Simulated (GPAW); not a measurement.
## S K ELNES/XANES of S on a Se site in Cu2Se from DFT

Aim: near-edge spectra at the defect, next to it and farther off in S on a Se site in Cu2Se.

Calculated with GPAW 26.7.0; X-ray absorption from dipole matrix elements to empty bands, plane-wave PAW PBE.

### 1. Set-up

The cell holds 18 atoms: 1 S, 5 Se and 12 Cu. Cell: a = 7.106 Å, b = 7.106 Å, c = 7.106 Å, α = 120.0°, β = 70.5°, γ = 99.6°. It derives from Cu2Se. S on a Se site, neutral, in a 18-site supercell of Cu2Se.

Coordinates:

```
S Se Cu
1.0
     2.90101    5.80202    2.90101
     5.80202   -2.90101   -2.90101
    -2.90101    5.80202   -2.90101
S Se Cu
1 5 12
Direct
  0.99660 0.99904 0.00097
  0.50000 0.33333 0.16667
  0.00000 0.66667 0.33333
  0.00000 0.33333 0.66667
  0.50000 0.66667 0.83333
  0.50000 0.00000 0.50000
  0.37672 0.99799 0.87157
  0.87562 0.33384 0.04475
  0.37500 0.66667 0.20833
  0.37500 0.33333 0.54167
  0.87094 0.66421 0.70800
  0.87310 0.99861 0.37257
  0.12463 0.00208 0.62427
  0.62500 0.33333 0.79167
  0.12306 0.66682 0.95712
  0.12319 0.33259 0.29178
  0.62500 0.66667 0.45833
  0.62807 0.99500 0.12212
```

### 2. Relaxation

Bond lengths around the absorber set the edge shape, so the atoms are relaxed before any spectrum.

The input, relax.py:

```python
import numpy as np
from ase import Atoms
from ase.parallel import parprint, paropen
from gpaw import GPAW, PW, FermiDirac, Mixer, MixerDif, setup_paths
from ase.optimize import BFGS

atoms = Atoms('SSe5Cu12',
    cell=[[2.901009, 5.802018, 2.901009],
     [5.802018, -2.901009, -2.901009],
     [-2.901009, 5.802018, -2.901009]],
    scaled_positions=[[0.9966037, 0.9990367, 0.0009665],
     [0.5, 0.3333333, 0.1666667],
     [0, 0.6666667, 0.3333333],
     [0, 0.3333333, 0.6666667],
     [0.5, 0.6666667, 0.8333333],
     [0.5, 0, 0.5],
     [0.3767152, 0.9979873, 0.8715696],
     [0.8756204, 0.3338392, 0.0447516],
     [0.375, 0.6666667, 0.2083333],
     [0.375, 0.3333333, 0.5416667],
     [0.8709419, 0.6642116, 0.7080032],
     [0.8730985, 0.9986091, 0.3725728],
     [0.1246252, 0.0020805, 0.6242684],
     [0.625, 0.3333333, 0.7916667],
     [0.1230634, 0.6668194, 0.9571175],
     [0.1231941, 0.3325896, 0.2917773],
     [0.625, 0.6666667, 0.4583333],
     [0.6280747, 0.9949995, 0.1221229]],
    pbc=True)
atoms.calc = GPAW(legacy_gpaw=True, mode=PW(400, force_complex_dtype=True), xc='PBE', setups={},
    kpts={'size': (3, 3, 3), 'gamma': True}, occupations=FermiDirac(0.08),
    charge=0, mixer=Mixer(0.1, 5, 50), maxiter=150,
    convergence={'density': 0.0001, 'eigenstates': 1e-6}, txt='relax.txt')
steps = []
opt = BFGS(atoms, logfile='-')
opt.attach(lambda: steps.append([atoms.get_potential_energy(), float(np.linalg.norm(atoms.get_forces(), axis=1).max())]))
done = opt.run(fmax=0.06, steps=35)
out = dict(done=bool(done), steps=steps, frac=atoms.get_scaled_positions().tolist())
import json
with paropen('out.json', 'w') as f:
    json.dump(out, f)
```

Started as:

```sh
$ OMP_NUM_THREADS=1 mpirun -n 4 gpaw python relax.py
```

Numbers of over 12 decimals in the logs are rounded to 6 here.

Output:

```text
Input parameters:
  convergence: {density: 0.0001,
                eigenstates: 1e-06}
  kpts: {gamma: True,
         size: (3, 3, 3)}
  maxiter: 150
  mixer: {backend: pulay,
          beta: 0.1,
          method: separate,
          nmaxold: 5,
          weight: 50}
  mode: {ecut: 400.0,
         force_complex_dtype: True,
         name: pw}
  occupations: {fixmagmom: False,
                name: fermi-dirac,
[...]
17 Cu   -0.00224    0.01100   -0.00561
Step     Time          Energy          fmax
BFGS:    0 23:08:56      -63.745690        0.318105
BFGS:    1 23:09:26      -63.757060        0.298974
BFGS:    2 23:10:23      -63.879418        0.173782
BFGS:    3 23:11:26      -63.898695        0.194367
BFGS:    4 23:12:13      -63.904756        0.135421
BFGS:    5 23:12:37      -63.906119        0.154164
BFGS:    6 23:13:46      -63.532823        1.264409
BFGS:    7 23:14:55      -63.911271        0.040987
[key lines of the parts left out:]
Converged after 12 iterations.
Dipole moment: (1.358264, 0.845301, 0.222940) |e|*Ang
Free energy:    -63.911271
Fermi level: 7.29875
```

The job ended after 7.6 min (4 MPI ranks of Arm Neoverse V1, shared host; peak memory 0.4 GiB).

In 7 steps the energy fell by 166 meV (energies extrapolated to zero smearing) and the largest force to 0.041 eV/Å. Atom 13 (Cu; the text counts from 1, the script from 0) is among those that moved most, by 0.12 Å.

### 3. Ground state of the crystal

A plain self-consistent run shows whether there is a gap, which decides the set-up of the core-hole run.

The input, scf.py:

```python
import numpy as np
from ase import Atoms
from ase.parallel import parprint, paropen
from gpaw import GPAW, PW, FermiDirac, Mixer, MixerDif, setup_paths
from gpaw.test import gen
setup_paths.insert(0, '.')
gen('S', name='nch1s', xcname='PBE', corehole=(1, 0, 0), write_xml=True)
from gpaw.mpi import world
world.barrier()

atoms = Atoms('SSe5Cu12',
    cell=[[2.901009, 5.802018, 2.901009],
     [5.802018, -2.901009, -2.901009],
     [-2.901009, 5.802018, -2.901009]],
    scaled_positions=[[0.9995508, 0.9997971, 0.9994301],
     [0.4990453, 0.3284452, 0.1652357],
     [0.9989771, 0.6667782, 0.3344897],
     [0.9978887, 0.3341482, 0.6682754],
     [0.4971423, 0.6695205, 0.8360848],
     [0.4990759, 0.9995655, 0.4997626],
     [0.3590855, 0.9994051, 0.878475],
     [0.8800201, 0.318057, 0.0411566],
     [0.3769736, 0.6644316, 0.2078958],
     [0.3753427, 0.3339023, 0.5413602],
     [0.8778656, 0.6802705, 0.7205108],
     [0.8798137, 0.9990473, 0.3563988],
     [0.1194157, 0.000804, 0.641733],
     [0.6244759, 0.3341378, 0.7919989],
     [0.1173349, 0.6823158, 0.9596074],
     [0.118967, 0.3166983, 0.2774146],
     [0.6247325, 0.6651144, 0.4567802],
     [0.6447679, 0.9976846, 0.1173891]],
    pbc=True)
atoms.calc = calc = GPAW(legacy_gpaw=True, mode=PW(400, force_complex_dtype=True), xc='PBE', setups={0: 'nch1s'},
    kpts={'size': (3, 3, 3), 'gamma': True}, occupations=FermiDirac(0.05),
    charge=0, mixer=Mixer(0.1, 5, 50), maxiter=150,
    convergence={'density': 0.0001, 'eigenstates': 1e-6}, txt='scf.txt')
energy = atoms.get_potential_energy() + calc.get_reference_energy()
ef = calc.get_fermi_level()
out = dict(energy=energy, fermi=ef, forces=atoms.get_forces().tolist())
parprint(f'all-electron energy {energy:.4f} eV, Fermi level {ef:.4f} eV')
ev = np.array([[calc.get_eigenvalues(k, s) for k in range(len(calc.get_ibz_k_points()))] for s in range(calc.get_number_of_spins())])
out['homo'], out['lumo'], out['counts'] = ev[ev < ef].max(), ev[ev > ef].min(), sorted(set((ev < ef).sum((0, 2)).tolist()))
out['filled'] = (ev[:, 0] < ef).sum(1).tolist()
import json
with paropen('out.json', 'w') as f:
    json.dump(out, f)
```

Started as:

```sh
$ OMP_NUM_THREADS=1 mpirun -n 4 gpaw python scf.py
```

Output:

```text
Input parameters:
  convergence: {density: 0.0001,
                eigenstates: 1e-06}
  kpts: {gamma: True,
         size: (3, 3, 3)}
  maxiter: 150
  mixer: {backend: pulay,
          beta: 0.1,
          method: separate,
          nmaxold: 5,
          weight: 50}
  mode: {ecut: 400.0,
         force_complex_dtype: True,
         name: pw}
  occupations: {fixmagmom: False,
                name: fermi-dirac,
                width: 0.05}
  setups: {0: nch1s}
  xc: PBE

Initialize ...

[... PAW data sets ...]

Reference energy: -881632.702945  # eV

Spin-paired calculation

[... convergence settings ...]
Symmetries present (total): 1
  [... symmetry matrices ...]

27 k-points: 3 x 3 x 3 Monkhorst-Pack grid
14 k-points in the irreducible part of the Brillouin zone
       k-points in crystal coordinates                weights
   0:     0.00000000    0.00000000    0.00000000          1/27
   1:     0.00000000    0.00000000    0.33333333          2/27
   2:     0.00000000    0.33333333   -0.33333333          2/27
   3:     0.00000000    0.33333333    0.00000000          2/27
   4:     0.00000000    0.33333333    0.33333333          2/27
   5:     0.33333333   -0.33333333   -0.33333333          2/27
   6:     0.33333333   -0.33333333    0.00000000          2/27
   7:     0.33333333   -0.33333333    0.33333333          2/27
   8:     0.33333333    0.00000000   -0.33333333          2/27
   9:     0.33333333    0.00000000    0.00000000          2/27
          ...
  13:     0.33333333    0.33333333    0.33333333          2/27

Wave functions: Plane wave expansion
  Cutoff energy: 400.000 eV
  Number of coefficients (min, max): 5278, 5361
  Pulay-stress correction: 0.000000 eV/Ang^3 (de/decut=0.000000)
  Using FFTW library
  Wavefunction extrapolation:
    Improved wavefunction reuse through dual PAW basis

Occupation numbers: Fermi-Dirac:
  width: 0.0500  # eV

Eigensolver
   Davidson(niter=2)

Densities:
  Coarse grid: 35*35*35 grid
  Fine grid: 70*70*70 grid
  Total Charge: 0.000000

Density mixing:
  Method: separate
  Backend: pulay
  Linear mixing parameter: 0.1
  old densities: 5
  Width of damping distribution: 1.1
  Damping of long wavelength oscillations: 50

[... Hamiltonian set-up ...]
Number of atoms: 18
Number of atomic orbitals: 132
Number of bands in calculation: 105
Number of valence electrons: 168
Bands to converge: occupied

... initialized

Initializing position-dependent things.

Density initialized from atomic densities
Creating initial wave functions:
  105 bands from LCAO basis set

                       Se
                        Cu
                            Se
                  Cu      Cu
                   Se         S
         Cu     Cu      Cu     Cu
                     Se
              Cu      Cu     Cu
                          Se
                 Cu    Cu

Atomic positions and initial magnetic moments

Positions:
   0 S      5.801191    8.697703   -2.900070    ( 0.0000,  0.0000,  0.0000)
   1 Se     2.874030    2.901348    0.015562    ( 0.0000,  0.0000,  0.0000)
   2 Se     5.796343    5.802469   -0.006646    ( 0.0000,  0.0000,  0.0000)
   3 Se     2.894945    8.697747   -0.013156    ( 0.0000,  0.0000,  0.0000)
   4 Se     2.901295    5.793123   -2.925560    ( 0.0000,  0.0000,  0.0000)
   5 Se     5.797505    2.895530   -2.901741    ( 0.0000,  0.0000,  0.0000)
   6 Cu     4.291813    4.281065   -4.406037    ( 0.0000,  0.0000,  0.0000)
[...]
15 Cu     1.377831    1.381069   -1.378403    ( 0.0000,  0.0000,  0.0000)
  16 Cu     4.346237    4.345453   -1.442272    ( 0.0000,  0.0000,  0.0000)
  17 Cu     7.318515    1.527757   -1.364361    ( 0.0000,  0.0000,  0.0000)

Unit cell:
           periodic     x           y           z      points  spacing
  1. axis:    yes    2.901009    5.802018    2.901009    35     0.1914
  2. axis:    yes    5.802018   -2.901009   -2.901009    35     0.1758
  3. axis:    yes   -2.901009    5.802018   -2.901009    35     0.1681

  Lengths:   7.105992   7.105992   7.105992
  Angles:  120.000000  70.528779  99.594068

Effective grid spacing dv^(1/3) = 0.1898

iter:   1   -69.780002
iter:   2   -65.594418   -1.38  -1.37
iter:   3   -64.049896   -1.27  -1.54
iter:   4   -64.006665   -3.15  -1.71
iter:   5   -63.950136   -3.14  -1.80
iter:   6   -64.507745   -1.57  -2.26
iter:   7   -63.896677   -2.03  -1.99
iter:   8   -63.890148   -2.97  -2.81
iter:   9   -63.893469c  -3.79  -3.13
iter:  10   -63.889768c  -3.78  -3.08
iter:  11   -63.889443c  -5.42  -3.35
iter:  12   -63.889814c  -4.66  -3.50
iter:  13   -63.889370c  -4.77  -3.59
iter:  14   -63.889378c  -5.72  -3.82
iter:  15   -63.889371c  -6.60c -4.39c

Converged after 15 iterations.

Dipole moment: (1.358628, 0.846890, 0.223370) |e|*Ang

Energy contributions relative to reference atoms: (reference = -881632.702945)

Kinetic:        -30.979743
Potential:      +16.106247
External:        +0.000000
XC:             -51.234104
Entropy (-ST):   -0.016581
Local:           +2.226520
SIC:             +0.000000
--------------------------
Free energy:    -63.897661
Extrapolated:   -63.889371

Showing only first 2 kpts
 Kpt  Band  Eigenvalues  Occupancy
  0    82      7.30741    1.07577
  0    83      7.31159    1.03409
  0    84      7.31756    0.97439
  0    85      7.47130    0.08410

  1    82      6.60643    2.00000
  1    83      6.96903    1.99803
  1    84      7.99613    0.00000
  1    85      9.02629    0.00000

Fermi level: 7.31500

Gap: 0.006 eV
Transition (v -> c):
  (s=0, k=0, n=83, [0.00, 0.00, 0.00]) -> (s=0, k=0, n=84, [0.00, 0.00, 0.00])
No difference between direct/indirect transitions

Forces in eV/Ang:
  0 S     0.01069    0.00899    0.00759
  1 Se   -0.04163   -0.00827    0.02801
  2 Se    0.01751    0.00821    0.03301
  3 Se    0.01387    0.01176    0.02809
  4 Se    0.03072   -0.00143   -0.03685
  5 Se    0.00702   -0.00332   -0.01418
  6 Cu   -0.00655   -0.03809   -0.00713
[...]
15 Cu    0.00100    0.00992    0.00971
 16 Cu   -0.02663   -0.01348    0.00688
 17 Cu   -0.00559    0.00996   -0.00470
Scalar-relativistic atomic PBE calculation for S (Sulfur, Z=16)
Core hole in 1s state (1s occupation: 2.0)
450 radial gridpoints.
|------------------------------------------------|
|------------------------------------------------|
[... the atom generator's iteration count ...]

Energy contributions:
-------------------------
Kinetic:     +400.475044
XC:           -25.464799
Potential:   -774.020431
-------------------------
Total:       -399.010186

state      eigenvalue         ekin         rmax
-----------------------------------------------
1s^2.0 :   -88.400017   122.217219        0.063
2s^2.0 :    -7.779192    18.562705        0.388
2p^6.0 :    -5.751522    17.633089        0.326
3s^2.0 :    -0.634076     2.729428        1.412
3p^4.0 :    -0.257545     1.914451        1.605
-----------------------------------------------
(units: Bohr and Hartree)

Generating PAW setup
Kinetic energy of the core from tauc = 388.45302198035
Cutoffs:
rc(s)=1.840
rc(p)=1.850
rc(d)=1.700
rc(vbar)=1.720
rc(comp)=1.430
rc(nct)=1.850

Kinetic energy of the core states: 387.358382
Charge: 0.0
Core electrons: 10.0
Valence electrons: 6.0
Pseudo-core charge: 0.058697
Shape function alpha=4.890
Pseudo-electron charge 6.443685
state    eigenvalue         norm
--------------------------------
3s(2) :    -0.634076     1.192540
*s    :     0.365924
3p(4) :    -0.257545     0.999977
*p    :     0.742455
*d    :     0.000000
--------------------------------

Diagonalizing with gridspacing h=0.050

state   all-electron     PAW
-------------------------------
3s:      -0.634076    -0.634693
3p:      -0.257545    -0.257957
*d:                    0.042231
*f:                    0.074234
-------------------------------
all-electron energy -881696.5923 eV, Fermi level 7.3150 eV
```

It took 96 s on 4 MPI ranks; peak memory 0.38 GiB.

The mesh shows no gap, so the system is treated as a metal and the core electron is put at the Fermi level (neutral cell).

### 4. Cell without a hole, the energy reference

The photon energy needs a difference of total energies, so the cell and mesh of the coming hole run are first run without a hole.

Changes to scf.py since step 3:

```diff
@@ -34,3 +34,3 @@
 atoms.calc = calc = GPAW(legacy_gpaw=True, mode=PW(400, force_complex_dtype=True), xc='PBE', setups={0: 'nch1s'},
-    kpts={'size': (3, 3, 3), 'gamma': True}, occupations=FermiDirac(0.05),
+    kpts={'size': (2, 3, 3), 'gamma': True}, occupations=FermiDirac(0.1),
     charge=0, mixer=Mixer(0.1, 5, 50), maxiter=150,
```

Output:

```text
Input parameters:
  convergence: {density: 0.0001,
                eigenstates: 1e-06}
  kpts: {gamma: True,
         size: (2, 3, 3)}
  maxiter: 150
  mixer: {backend: pulay,
          beta: 0.1,
          method: separate,
          nmaxold: 5,
          weight: 50}
  mode: {ecut: 400.0,
         force_complex_dtype: True,
         name: pw}
  occupations: {fixmagmom: False,
                name: fermi-dirac,
[...]
3s(2) :    -0.634076     1.192540
*s    :     0.365924
3p(4) :    -0.257545     0.999977
*p    :     0.742455
*d    :     0.000000
--------------------------------

Diagonalizing with gridspacing h=0.050

state   all-electron     PAW
-------------------------------
3s:      -0.634076    -0.634693
3p:      -0.257545    -0.257957
*d:                    0.042231
*f:                    0.074234
-------------------------------
all-electron energy -881696.6161 eV, Fermi level 7.3203 eV
[key lines of the parts left out:]
Converged after 14 iterations.
Dipole moment: (1.358522, 0.846528, 0.222941) |e|*Ang
Free energy:    -63.948105
Fermi level: 7.32028
```

The job ended after 64 s (4 MPI ranks; peak memory 0.3 GiB).

Reference energy: -881696.616 eV with the cores included.

[end of part 1 of 3]

[Banner, clock and machine lines of the logs are left out without a mark of their own.]

[Logs are printed without paths, hosts, clocks, repeated set-up lines and the standing remarks that a program may print on its own settings, such as how far it seeks lower states.]

[Hosts, paths, dates, database ids (printed as entryN), source tags and the programs' standing remarks are cut or masked in the printed files.]

[Lists of maxima count a maximum above −3 eV only where it reaches 4 % of the highest in the window and stands out from its surroundings by 2 % of it (1.5 % where it reaches 55 %); shoulders and weaker maxima are passed over, and of the rest the first, up to two pre-edge ones and the few strongest are named.]
